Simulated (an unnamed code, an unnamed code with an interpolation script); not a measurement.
# In2S3 (R-3c): quasiparticle bands by Wannier interpolation, part 2 of 2

Aim: the G0W0 bands of In2S3 (R-3c) along the symmetry lines, with the gap off the mesh.

unnamed code; LDA, Wannier functions and G0W0, plane waves, PAW. Known limits of the many-body steps: not at the basis limit; no spin-orbit coupling.

So far. Step 3 (Wannier functions (In:5s In:5p S:3p) on 8×8×8): Near the gap the model misses directly solved bands by 0.3 meV r.m.s. and by 2 meV at most in the window tested. This tests the starting bands, not the corrections carried with them. Step 4 (G0W0 at every point of the mesh: 4×4×4 mesh, 1402 empty …): The gap on the mesh goes from 0.33 eV to 1.09 eV, a correction of +0.76 eV.

### Step 6. LDA+SOC bands, for comparison

Spin-orbit coupling can split or shift the edges; a non-collinear run measures by how much.

This step: DFT, LDA with spin-orbit coupling, plane waves, PAW.

The input, input.yaml:

```yaml
crystal:
  lattice:
    - [3.2805, 1.8939975581, 5.8566666667]
    - [-3.2805, 1.8939975581, 5.8566666667]
    - [0.0, -3.7879951162, 5.8566666667]
  atoms:
    - { symbol: In, position: [0.355, 0.355, 0.355] }
    - { symbol: In, position: [0.145, 0.145, 0.145] }
    - { symbol: In, position: [0.645, 0.645, 0.645] }
    - { symbol: In, position: [0.855, 0.855, 0.855] }
    - { symbol: S, position: [0.56, 0.94, 0.25] }
    - { symbol: S, position: [0.25, 0.56, 0.94] }
    - { symbol: S, position: [0.94, 0.25, 0.56] }
    - { symbol: S, position: [0.44, 0.06, 0.75] }
    - { symbol: S, position: [0.75, 0.44, 0.06] }
    - { symbol: S, position: [0.06, 0.75, 0.44] }
kpoints:
  mp_grid: { grid: [4, 4, 4] }
  band_path:
    path:
      - [[0.0, 0.0, 0.0], [0.5, 0.5, 0.5], [0.76361186, 0.23638814, 0.5]]
      - [[0.5, -0.23638814, 0.23638814], [0.5, 0.0, 0.0], [0.0, 0.0, 0.0], [0.36819407, -0.36819407, 0.0]]
      - [[0.63180593, 0.0, 0.36819407], [0.5, 0.0, 0.5], [0.0, 0.0, 0.0]]
    npoints: 10
hamiltonian:
  xc: lda
scf:
  occupations: { method: fermi_dirac, width: 0.02 }
  n_extra_bands: 14
magnetization:
  noncollinear: true
  spin_orbit: true
output:
  eigenvalues: true
```

The run is started by

```
$ dft run input.yaml --threads 16 --pin off --max-ram 64512MiB --backend cuda --events-out ev --progress --plain --runs-dir out --devices 1 --max-vram 78GiB
```

Numbers of over 12 decimals in the logs are rounded to 6 here.

Output:

```text
[...]
GPUs: using 1 of 1 available (devices: 1).
[...]
non-collinear run that drives no moment, with spin-orbit: no starting moment large enough to seed its density (crystal.atoms[].spin), no starting occupations that ask for one, no magnetisation constraint and no magnetic field, so the semilocal B_xc is pinned to zero
[...]
Crystal: 10 atoms, lattice volume = 218.334 Å³
Basis set: ecut = 420 eV, 4243 PW (Γ)
Bands: 102, of which v1, the nominal top of the filled ones, is band 88 counted from 1 (87 counted from 0)
Symmetry: 12 space group operations + 12 with time reversal
[...]
k-points: 13 of 64
Projection manifold: j_resolved (fully-relativistic pseudo-atomic orbitals)
[...]
SCF iter   1: F=—  HF=-27059.253915 eV  |F-HF|=—  |Δ(HF+E_count)|=         —  Δρ=3.05e-2  dr2=1.53e0  dr2_m=0.00e0 (ungated)  ethr=3.10e-3  |M|=0.00e0 ∫|m|=0.00e0 μB  |m|>n=0.0e0 m-floor=0.0e0 τ_xc=0.0e0  β_m=0.30  ⟨swp⟩=6.3  Hψ=3100  notcnv=0  defer=2
[...]
spin=Noncollinear: Resta preconditioning applied to the charge; magnetization (m_x, m_y, m_z) channels mix plain (no charge-response kernel on spin).
SCF iter   2: F=—  HF=-27058.987934 eV  |F-HF|=—  |Δ(HF+E_count)|=   2.66e-1  Δρ=2.15e-2  dr2=7.23e-1  dr2_m=0.00e0 (ungated)  ethr=1.74e-3  |M|=0.00e0 ∫|m|=0.00e0 μB  |m|>n=0.0e0 m-floor=0.0e0 τ_xc=0.0e0  β_m=0.62  ⟨swp⟩=1.0  Hψ=767  notcnv=0  defer=28
[...]
SCF iter   8: F=-27058.770508 eV  HF=-27058.770508 eV  |F-HF|=4.89e-9  |Δ(HF+E_count)|=   2.25e-7  Δρ=3.53e-6  dr2=3.42e-8  dr2_m=0.00e0 (ungated)  ethr=1.14e-10  |M|=0.00e0 ∫|m|=0.00e0 μB  |m|>n=0.0e0 m-floor=0.0e0 τ_xc=0.0e0  ⟨swp⟩=10.2  Hψ=2095  notcnv=0
SCF 1 converged in 8 iterations: F = -27058.770508 eV  dr2 = 3.42e-8
[...]
SCF converged after 8 iterations
Magnetization: |M| = 0.0000 μB,  M = (+0.0000, +0.0000, +0.0000) μB
Absolute magnetization: 0.0000 μB (∫|m|)
  site 0: m = (+0.0000, +0.0000, +0.0000) μB, |m| = 0.0000 μB  (R = 1.04 Å)
  site 1: m = (+0.0000, +0.0000, +0.0000) μB, |m| = 0.0000 μB  (R = 1.04 Å)
  site 2: m = (+0.0000, +0.0000, +0.0000) μB, |m| = 0.0000 μB  (R = 1.04 Å)
  site 3: m = (+0.0000, +0.0000, +0.0000) μB, |m| = 0.0000 μB  (R = 1.04 Å)
  site 4: m = (+0.0000, +0.0000, +0.0000) μB, |m| = 0.0000 μB  (R = 1.04 Å)
  site 5: m = (+0.0000, +0.0000, +0.0000) μB, |m| = 0.0000 μB  (R = 1.04 Å)
  site 6: m = (+0.0000, +0.0000, +0.0000) μB, |m| = 0.0000 μB  (R = 1.04 Å)
  site 7: m = (+0.0000, +0.0000, +0.0000) μB, |m| = 0.0000 μB  (R = 1.04 Å)
  site 8: m = (+0.0000, +0.0000, +0.0000) μB, |m| = 0.0000 μB  (R = 1.04 Å)
  site 9: m = (+0.0000, +0.0000, +0.0000) μB, |m| = 0.0000 μB  (R = 1.04 Å)
Free energy (F): -27058.770508 eV
[...]
Internal energy: -27058.770501 eV  (E = F + TS)
E sigma→0 (E₀):  -27058.770504 eV
Entropy (-TS):   -0.000007 eV (-0.001 meV/atom)
Fermi energy:    7.011972 eV
[...]
--- Band table (eV; the first three rows and the last of 13) ---
[...]
```

The job ended after 3.7 s (1 × NVIDIA GB200 (shared by 2 runs) with 16 threads of Arm Neoverse V2, shared host; peak memory 2.2 GiB; 24 s of CPU time).

This step gave:

| Quantity | Value |
| --- | --- |
| filled bands | 88 |
| gap | 0.3034 eV |
| valence top at | k = (0.147, -0.147, 0.000) |
| conduction bottom at | Γ |
| least direct gap | 0.5400 eV |

The gap is that of LDA.

### Step 7. HSE06 bands, for comparison

This step: DFT, HSE06, plane waves, PAW.

input.yaml: that of step 6 with these lines changed.

```diff
@@ -25,9 +25,6 @@
 hamiltonian:
-  xc: lda
+  xc: hse06
 scf:
-  occupations: { method: fermi_dirac, width: 0.02 }
-  n_extra_bands: 14
-magnetization:
-  noncollinear: true
-  spin_orbit: true
+  occupations: { method: fixed }
+  n_extra_bands: 7
 output:
```

Output:

```text
[...]
GPUs: using 1 of 1 available (devices: 1).
[...]
davidson cushion auto → on  (no smearing: the cushion is to keep the highest requested band from converging to the state above it; pin scf.eigensolver.cushion to override)
[...]
Crystal: 10 atoms, lattice volume = 218.334 Å³
Basis set: ecut = 420 eV, 4243 PW (Γ)
Bands: 51, of which v1, the nominal top of the filled ones, is band 44 counted from 1 (43 counted from 0)
Symmetry: 12 space group operations
[...]
k-points: 13 of 64
[...]
SCF iter   1: F=—  HF=-27808.754962 eV  |F-HF|=—  |Δ(HF+E_count)|=         —  Δρ=1.56e-3  dr2=4.58e-3  ethr=1.77e-3  ⟨swp⟩=9.4  Hψ=3291  notcnv=0
[...]
SCF iter   2: F=—  HF=-27808.760569 eV  |F-HF|=—  |Δ(HF+E_count)|=   5.61e-3  Δρ=5.86e-4  dr2=4.78e-4  ethr=5.21e-6  ⟨swp⟩=7.2  Hψ=2955  notcnv=0  defer=14
[...]
SCF iter   4: F=-27808.761019 eV  HF=-27808.761001 eV  |F-HF|=1.82e-5  |Δ(HF+E_count)|=   1.58e-4  Δρ=1.08e-4  dr2=1.49e-5  ethr=1.10e-7  ⟨swp⟩=3.2  Hψ=1844  notcnv=0  defer=1
SCF 1 stopped early in 4 iterations: F = -27808.761019 eV  dr2 = 1.49e-5
[...]
iter 2 solved again at ethr=2.15e-10 eV; its pass at ethr=3.80e-9 eV (dr2=1.89e-7 eV) is discarded
[...]
SCF iter   3: F=-27828.277109 eV  HF=-27828.277109 eV  |F-HF|=5.37e-9  |Δ(HF+E_count)|=   6.07e-7  Δρ=7.39e-6  dr2=6.08e-8  ethr=2.15e-10  ⟨swp⟩=5.4  Hψ=2360  notcnv=0  defer=1
SCF 3 converged in 3 iterations: F = -27828.277109 eV  dr2 = 6.08e-8
hybrid outer 2: dexx = +7.025e-7 eV, tail = 1.47e-7 eV, Δε = 2.75e-3 eV (about 1.97e-4 eV left of the loop's levels)
the search or the solves at the SCF's close seem to have found levels that the self-consistency loop had missed (the run counts 1). By its estimate they hold under 1e-12 electrons; where the run keeps them, the occupations were computed again with them
[...]
NSCF: frozen V_eff on 73 k-points, pencils in batches of 32, up to order 228
hybrid SCF converged: 2 outer / 9 inner (+4 warm-up), last move |dexx| = 7.03e-7 eV, tail = 1.47e-7 eV
Stability not checked: this state was not tested for a lower state beside it, because the functional holds exact exchange (a hybrid, or Hartree-Fock), whose exchange loop this test does not read (fock_operator; see scf.lower_state_search)
Free energy (F): -27828.277109 eV
Frozen-core exchange: fock
[...]
Internal energy: -27828.277109 eV  (E = F + TS)
E sigma→0 (E₀):  -27828.277109 eV
Fermi energy:    6.447868 eV
[...]
--- Band table (eV; the first three rows and the last of 13) ---
  k-point 0: bands = [... 40 lower, 6.1069, 6.1729, 6.2279, 6.2279, 8.0074, 9.6600, 10.7063, 12.4875, ... 3 higher]
  k-point 1: bands = [... 40 lower, 5.8577, 5.9162, 6.2610, 6.4479, 9.4504, 9.6374, 10.8971, 11.8605, ... 3 higher]
  k-point 2: bands = [... 40 lower, 5.4358, 5.4358, 6.3077, 6.3077, 9.7367, 9.7367, 10.7406, 10.7406, ... 3 higher]
  k-point 12: bands = [... 40 lower, 6.1180, 6.1180, 6.1180, 6.1180, 9.5218, 9.5218, 11.1232, 11.1232, ... 3 higher]
```

Run time: 2.2 min. Hardware: 1 × NVIDIA GB200 (shared by 2 runs) with 16 threads; peak memory 2 GiB.

This step gave:

```yaml
filled_bands: 44
gap: 1.528 eV
valence_top_at: k = (0.147, -0.147, 0.000)
conduction_bottom_at: Γ
least_direct_gap: 1.780 eV
```

The gap stands +1.23 eV against LDA.

### Step 8. Results

* LDA gap: 0.30 eV
* G0W0 gap over the zone: 1.06 eV, indirect
* least direct G0W0 gap, in the model: 1.31 eV
* with the spin-orbit change: 1.07 eV
* GW settings: 4×4×4 mesh, 1402 empty bands, screening to 200 eV
* known limits: not at the basis limit; no spin-orbit coupling

In words: The Wannier model follows the LDA bands to under 1 meV r.m.s. near the gap. The G0W0 gap over the zone is 1.06 eV, indirect, from k = (0.155, -0.155, 0.000) to Γ; on the mesh alone it is 1.09 eV, and a rigid shift of the LDA bands would give 1.06 eV. The valence width in the model goes from 6.68 eV to 6.66 eV. LDA+SOC gives a gap of 0.30 eV on the same path, a spin-orbit change of +0.002 eV that would bring the G0W0 gap to 1.07 eV. HSE06 gives a gap of 1.53 eV on the same path. Bands and cutoff are finite, so the gap is not at the basis limit. The miss can reach some tenths of an eV and take either sign; the mesh is an error of its own. Beside the filled d shell of In, one-shot G0W0 from a semilocal start often leaves the gap short. Above the frozen window of the model the interpolated levels need not meet the computed ones, even at points of the mesh.

[Paths, hosts, dates, memory and timing lines, banners, echoed tables and standing remarks are left out of the program output.]

[Logs are printed without paths, hosts, clocks, repeated set-up lines and the standing remarks that a program may print on its own settings, such as how far it seeks lower states.]

[Runs of the session that timed out or met a known fault of the program may be left out.]

[Hosts, paths, dates, database ids (printed as entryN), source tags and the programs' standing remarks are cut or masked in the printed files.]
